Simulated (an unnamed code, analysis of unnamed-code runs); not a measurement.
# RbIO3 (R3m), V_O hop (3.2 Å): attempt frequency at charge 0

Aim: the prefactor of a hop in RbIO3 (R3m) (V_O hop (3.2 Å), charge 0) from the modes of the moving atom at the start and at the top of a path found beforehand. Model: a cell of 60 host atoms with 1 O taken out.

Calculated with the unnamed code; plane-wave PAW DFT, PBEsol; finite-difference force constants of the moving atom alone.

**1. Set-up**

The cell holds 59 atoms: 12 Rb, 12 I and 35 O. Its edges and angles: a = 10.058 Å, b = 10.058 Å, c = 12.619 Å, α = 71.7°, β = 71.7°, γ = 65.8°. It derives from RbIO3 (space group R3m). Nearest the centre at fractional (0.519, 0.539, 0.611): O54 at 1.54 Å, I41 at 1.55 Å, O44 at 2.51 Å, Rb5 at 2.79 Å, O47 at 2.91 Å, Rb32 at 2.98 Å, I12 at 3.21 Å, O53 at 3.40 Å.

The cell's shortest repeat is 10.1 Å.

**2. Vibrations of the moving atom at the start point**

Harmonic transition-state theory takes the prefactor from the modes at the minimum and at the top. Only the moving atom is displaced, by 0.02 Å, which takes six displaced runs and a reference; the host's atoms are held.

File q0.start.modes/input.yaml:

```yaml
crystal:
  lattice:
    - [-3.15487098, 5.46439688, 7.83266062]
    - [6.30974197, 5.0e-08, 7.83266065]
    - [6.30974197, 10.92879367, -7.0e-08]
  atoms:
    - { symbol: Rb, position: [0.26053322, 0.25852023, 0.36858836] }
    - { symbol: Rb, position: [0.26285192, 0.58936342, 0.03195575] }
    - { symbol: Rb, position: [0.25566523, 0.92668753, 0.20488869] }
    - { symbol: Rb, position: [0.75701697, 0.09313525, 0.28726153] }
    - { symbol: Rb, position: [0.76805464, 0.43063595, 0.44434721] }
    - { symbol: Rb, position: [0.75990086, 0.75903559, 0.11829597] }
    - { symbol: I, position: [-0.00203857, 0.00530803, 0.50009589] }
    - { symbol: I, position: [0.00062233, 0.3362057, 0.1647665] }
    - { symbol: I, position: [0.0004989, 0.67051914, 0.33080622] }
    - { symbol: I, position: [0.50106237, 0.16971352, 0.0832117] }
    - { symbol: I, position: [0.50056408, 0.50463727, 0.25010468] }
    - { symbol: I, position: [0.50183789, 0.83416192, 0.41275348] }
    - { symbol: O, position: [0.29737873, 0.25921484, 0.11115269] }
    - { symbol: O, position: [0.29702402, 0.59496263, 0.28128803] }
    - { symbol: O, position: [0.29811806, 0.92152862, 0.44302397] }
    - { symbol: O, position: [0.80029551, 0.08914668, 0.02675021] }
    - { symbol: O, position: [0.7974659, 0.42882521, 0.19415306] }
    - { symbol: O, position: [0.79686007, 0.76081918, 0.35780069] }
    - { symbol: O, position: [0.01999576, 0.2088988, 0.30471514] }
    - { symbol: O, position: [0.01719705, 0.54045419, 0.47001485] }
    - { symbol: O, position: [0.02251971, 0.87268445, 0.13954994] }
    - { symbol: O, position: [0.52010401, 0.04682704, 0.225185] }
    - { symbol: O, position: [0.52251963, 0.37700337, 0.39013035] }
    - { symbol: O, position: [0.51889141, 0.70661978, 0.05813316] }
    - { symbol: O, position: [0.01593059, 0.20454867, 0.08513151] }
    - { symbol: O, position: [0.02079155, 0.54028838, 0.24781858] }
    - { symbol: O, position: [0.00615606, 0.87747722, 0.4196948] }
    - { symbol: O, position: [0.52136422, 0.03110203, 0.00836384] }
    - { symbol: O, position: [0.51613995, 0.373278, 0.16990874] }
    - { symbol: O, position: [0.52311696, 0.71138901, 0.32341748] }
    - { symbol: Rb, position: [0.25140539, 0.25790258, 0.87667053] }
    - { symbol: Rb, position: [0.24346575, 0.60165663, 0.53554255] }
    - { symbol: Rb, position: [0.26419966, 0.90766369, 0.70704021] }
    - { symbol: Rb, position: [0.76524929, 0.08140854, 0.79610849] }
    - { symbol: Rb, position: [0.74751051, 0.42695659, 0.94958682] }
    - { symbol: Rb, position: [0.74906588, 0.7492947, 0.62575533] }
    - { symbol: I, position: [0.00412872, -0.00022679, 0.9995983] }
    - { symbol: I, position: [0.00395151, 0.32931755, 0.66377139] }
    - { symbol: I, position: [0.00177772, 0.66352636, 0.8314598] }
    - { symbol: I, position: [0.50309642, 0.17545909, 0.58443778] }
    - { symbol: I, position: [0.49976329, 0.48426855, 0.74298397] }
    - { symbol: I, position: [0.49975784, 0.83998604, 0.92040239] }
    - { symbol: O, position: [0.30102398, 0.27493206, 0.61448526] }
    - { symbol: O, position: [0.2898096, 0.58013324, 0.76955297] }
    - { symbol: O, position: [0.295992, 0.93322431, 0.94934176] }
    - { symbol: O, position: [0.79552641, 0.1052706, 0.53083224] }
    - { symbol: O, position: [0.79987981, 0.41008369, 0.68669784] }
    - { symbol: O, position: [0.79937321, 0.76062356, 0.86532505] }
    - { symbol: O, position: [0.02213542, 0.20186402, 0.80336919] }
    - { symbol: O, position: [0.02399429, 0.53322618, 0.96968494] }
    - { symbol: O, position: [0.01731104, 0.8746854, 0.63853055] }
    - { symbol: O, position: [0.52254581, 0.05537929, 0.72628571] }
    - { symbol: O, position: [0.52009267, 0.35425517, 0.88806839] }
    - { symbol: O, position: [0.52391973, 0.69635019, 0.54808888] }
    - { symbol: O, position: [0.03852084, 0.19537669, 0.57913428] }
    - { symbol: O, position: [0.00404884, 0.53919779, 0.75070144] }
    - { symbol: O, position: [0.02545118, 0.86667775, 0.91862987] }
    - { symbol: O, position: [0.51544946, 0.04123276, 0.50897451] }
    - { symbol: O, position: [0.51498334, 0.71493738, 0.83606255] }
  symmetry: { detect: false }
basis:
  ecutwfc: 420
  xc_grid: 2
hamiltonian:
  xc: pbesol
kpoints:
  mp_grid: { grid: [1, 1, 1], shift: [0.25, 0.25, 0.25] }
scf:
  occupations: { method: fixed }
  max_iter: 150
phonons:
  supercell: [1, 1, 1]
  displaced_sites: [53]
  amplitude: 0.02
```

The run is started by

```bash
$ dft run input.yaml --threads 32 --pin off --max-ram 84787MiB --backend cuda --events-out ev --progress --plain --runs-dir out --max-vram 78GiB
```

Numbers of over 12 decimals in the logs are rounded to 6 here.

What it wrote:

```text
Engine: dft, aarch64-unknown-linux-gnu
[...]
Pseudopotential: Rb, paw, valence charge 9, recommended cutoff 420 eV (normal), Rb.paw
Pseudopotential: I, paw, valence charge 17, recommended cutoff 420 eV (normal), I.paw
Pseudopotential: O, paw, valence charge 6, recommended cutoff 420 eV (normal), O.paw
Functional definition: PBEsol
[...]
Crystal: 59 atoms, lattice volume = 1080.247 Å³
Basis set: ecut = 420 eV, 21113 PW (Γ), exchange–correlation on 144×144×180 points (8 copies of the dense FFT grid, shifted against one another)
Bands: 320, of which v1, the nominal top of the filled ones, is band 261 counted from 1 (260 counted from 0)
[...]
k-points: 1
[...]
Functional: x = pbesol(κ = 0.804, μ = 0.123457), c = pbesol(β = 0.046)
[...]
SCF iter   2: F=—  HF=-147389.742944 eV  |F-HF|=—  |Δ(HF+E_count)|=   3.63e-1  Δρ=3.44e-3  dr2=7.70e-2  ethr=2.90e-4  ⟨swp⟩=3.0  Hψ=717  notcnv=0  defer=57
[...]
SCF 1 converged in 13 iterations: F = -147389.733224 eV  dr2 = 8.04e-10
[...]
SCF iter   2: F=—  HF=-147389.730906 eV  |F-HF|=—  |Δ(HF+E_count)|=   4.96e-5  Δρ=2.11e-4  dr2=1.42e-4  ethr=8.19e-8  ⟨swp⟩=2.0  Hψ=421  notcnv=0  defer=57
[...]
SCF iter  11: F=-147389.732538 eV  HF=-147389.732538 eV  |F-HF|=2.91e-11  |Δ(HF+E_count)|=  2.91e-11  Δρ=3.51e-8  dr2=1.48e-11  ethr=1.00e-12  ⟨swp⟩=3.0  Hψ=980  notcnv=0
[...]
SCF 3 converged in 7 iterations: F = -147389.732581 eV  dr2 = 8.02e-11
[...]
SCF 6 converged in 11 iterations: F = -147389.731532 eV  dr2 = 7.36e-11
[...]
SCF 7 converged in 8 iterations: F = -147389.731496 eV  dr2 = 3.16e-11
SCF converged after 13 iterations
[...]
--- Band table (eV) ---
[...]
--- Phonons: 6 displaced members + reference (amplitude 0.02 Å, Σ member SCF iterations 57) ---
  symmetry images taken by strict's conditions (phonons.symmetry_images: auto; settled by no image being taken that strict refuses)
  force constants formed among 1 of 59 sites (O 53); the other 58 at rest. The modes move the named sites alone.
  the frequencies, the zero-point energy and the sums are of the block with the acoustic sum rule laid on its rows. Row sums over every site: 8.8e-5 eV/Å² at the most
  transpose residual: 9.3e-3 eV/Å²
  largest component of a force at the reference: 5.0e-3 eV/Å on a named site, 1.3e-2 eV/Å on a site at rest
  frequencies among the named sites at Γ of the cell (cm⁻¹): 228.08 239.87 662.32
  unstable modes among the named sites: 0
  frequencies as built, with no sum rule (cm⁻¹): 228.08 239.86 662.32
  zero-point energy: 0.070067 eV/cell   skipped modes (ω ≤ 0): 0
  not written: the harmonic force-constant file, the file of eigenvectors (these modes' are written with the force constants), the density of states and the dispersion, which are of every site
[...]
```

The job ended after 4.4 s (1 × NVIDIA GB200 with 32 threads of Arm Neoverse V2, shared host; peak memory 1.8 GiB).

This step gave:

- free energy: -147389.7332 eV
- frequencies of moving atom: 228.1, 239.9, 662.3 cm⁻¹ (negative: imaginary)

The three modes are 228, 240 and 662 cm⁻¹: all real, a minimum for this atom with the others held.

**3. Vibrations of the moving atom at the top of the path**

The same at the top, where the mode along the path should be imaginary.

File q0.top.modes/input.yaml:

```yaml
crystal:
  lattice:
    - [-3.15487098, 5.46439688, 7.83266062]
    - [6.30974197, 5.0e-08, 7.83266065]
    - [6.30974197, 10.92879367, -7.0e-08]
  atoms:
    - { symbol: Rb, position: [0.26548655, 0.24996869, 0.36950012] }
    - { symbol: Rb, position: [0.2518778, 0.59757849, 0.03997997] }
[... 2 atom lines left out ...]
    - { symbol: Rb, position: [0.77056683, 0.42218081, 0.44502629] }
[... 6 atom lines left out ...]
    - { symbol: I, position: [0.50162461, 0.82257598, 0.42157605] }
[... 2 atom lines left out ...]
    - { symbol: O, position: [0.29453663, 0.91121214, 0.45832646] }
[... 7 atom lines left out ...]
    - { symbol: O, position: [0.52128723, 0.36301971, 0.38449477] }
[... 6 atom lines left out ...]
    - { symbol: O, position: [0.52115918, 0.70009595, 0.32976768] }
[... 1 atom line left out ...]
    - { symbol: Rb, position: [0.2490123, 0.59769755, 0.53541644] }
[... 8 atom lines left out ...]
    - { symbol: I, position: [0.49895254, 0.50917601, 0.74769607] }
[... 2 atom lines left out ...]
    - { symbol: O, position: [0.29185272, 0.59688093, 0.78566877] }
[... 2 atom lines left out ...]
    - { symbol: O, position: [0.80231954, 0.41986208, 0.69438419] }
[... 5 atom lines left out ...]
    - { symbol: O, position: [0.51282143, 0.32423321, 0.85671033] }
    - { symbol: O, position: [0.51500138, 0.5974994, 0.5823309] }
[... 4 atom lines left out ...]
    - { symbol: O, position: [0.51804812, 0.71802848, 0.83443372] }
  symmetry: { detect: false }
basis:
  ecutwfc: 420
  xc_grid: 2
hamiltonian:
  xc: pbesol
kpoints:
  mp_grid: { grid: [1, 1, 1], shift: [0.25, 0.25, 0.25] }
scf:
  occupations: { method: fixed }
  max_iter: 150
phonons:
  supercell: [1, 1, 1]
  displaced_sites: [53]
  amplitude: 0.02
```

What it wrote:

```text
[...]
Crystal: 59 atoms, lattice volume = 1080.247 Å³
Basis set: ecut = 420 eV, 21113 PW (Γ), exchange–correlation on 144×144×180 points (8 copies of the dense FFT grid, shifted against one another)
Bands: 320, of which v1, the nominal top of the filled ones, is band 261 counted from 1 (260 counted from 0)
[...]
k-points: 1
[...]
SCF iter   2: F=—  HF=-147388.447469 eV  |F-HF|=—  |Δ(HF+E_count)|=   4.00e-1  Δρ=4.72e-3  dr2=1.73e-1  ethr=3.46e-4  ⟨swp⟩=3.0  Hψ=549  notcnv=0  defer=57
[...]
SCF 1 converged in 15 iterations: F = -147388.419233 eV  dr2 = 3.26e-10
[...]
SCF iter   2: F=—  HF=-147388.416292 eV  |F-HF|=—  |Δ(HF+E_count)|=   3.71e-4  Δρ=2.77e-4  dr2=2.77e-4  ethr=1.94e-7  ⟨swp⟩=2.0  Hψ=445  notcnv=0  defer=56
[...]
SCF iter  13: F=-147388.418110 eV  HF=-147388.418110 eV  |F-HF|=2.91e-11  |Δ(HF+E_count)|=    0.00e0  Δρ=3.16e-8  dr2=1.35e-11  ethr=1.00e-12  ⟨swp⟩=3.0  Hψ=978  notcnv=0
[...]
SCF 3 converged in 8 iterations: F = -147388.417916 eV  dr2 = 7.79e-11
[...]
SCF 6 converged in 13 iterations: F = -147388.418961 eV  dr2 = 6.29e-11
[...]
SCF 7 converged in 9 iterations: F = -147388.419139 eV  dr2 = 1.98e-11
SCF converged after 15 iterations
[...]
--- Band table (eV) ---
[...]
transpose residual: 4.8e-3 eV/Å²
[...]
frequencies among the named sites at Γ of the cell (cm⁻¹): -140.02 289.80 434.18
  unstable modes among the named sites: 1
  frequencies as built, with no sum rule (cm⁻¹): -140.02 289.80 434.19
  zero-point energy: 0.044882 eV/cell   skipped modes (ω ≤ 0): 1, of them read as no rigid motion or as one in doubt: 1 (1.000e0 modes/cell left out, lowest -140.02 cm⁻¹)
[...]
```

It took 3.9 s on 1 × NVIDIA GB200 with 32 threads; peak memory 1.8 GiB.

Numbers from this step:

```
free energy                : -147388.4192 eV
frequencies of moving atom : -140.0, 289.8, 434.2 cm⁻¹ (negative: imaginary)
```

The three modes are 140i, 290 and 434 cm⁻¹: one imaginary, a saddle of first order for this atom with the others held.

**4. Attempt frequency and hop rate**

Analysis of the runs above: harmonic transition-state theory from the moving atom's modes alone (Vineyard), PBEsol.

It gives:

```yaml
attempt_frequency: 8.633 THz
```

Hop rate against temperature:

```csv
temperature (K),hop rate (1/s)
200,6.7e-21
300,7.3e-10
400,2.4e-4
600,79.3
800,45539
1000,2.1e6
```

**5. Outcome**

* attempt frequency (attempt frequency and hop rate): 8.63 THz

The attempt frequency, the product of the three frequencies at the start over that of the two real ones at the top (Vineyard), is 8.6 THz. With the barrier of 1.31 eV it gives 7.9e+01 hops a second at 600 K along this one path; equivalent neighbouring sites multiply that. The host's atoms were held, though they move along the path too, so the prefactor is rough. Keep in mind: one k-point off the zone centre stands for the whole zone; spin–orbit coupling, which can matter with heavy atoms, is left out.

[Logs are printed without paths, hosts, clocks, repeated set-up lines and the standing remarks that a program may print on its own settings, such as how far it seeks lower states.]

[Hosts, paths, dates, database ids (printed as entryN), source tags and the programs' standing remarks are cut or masked in the printed files.]
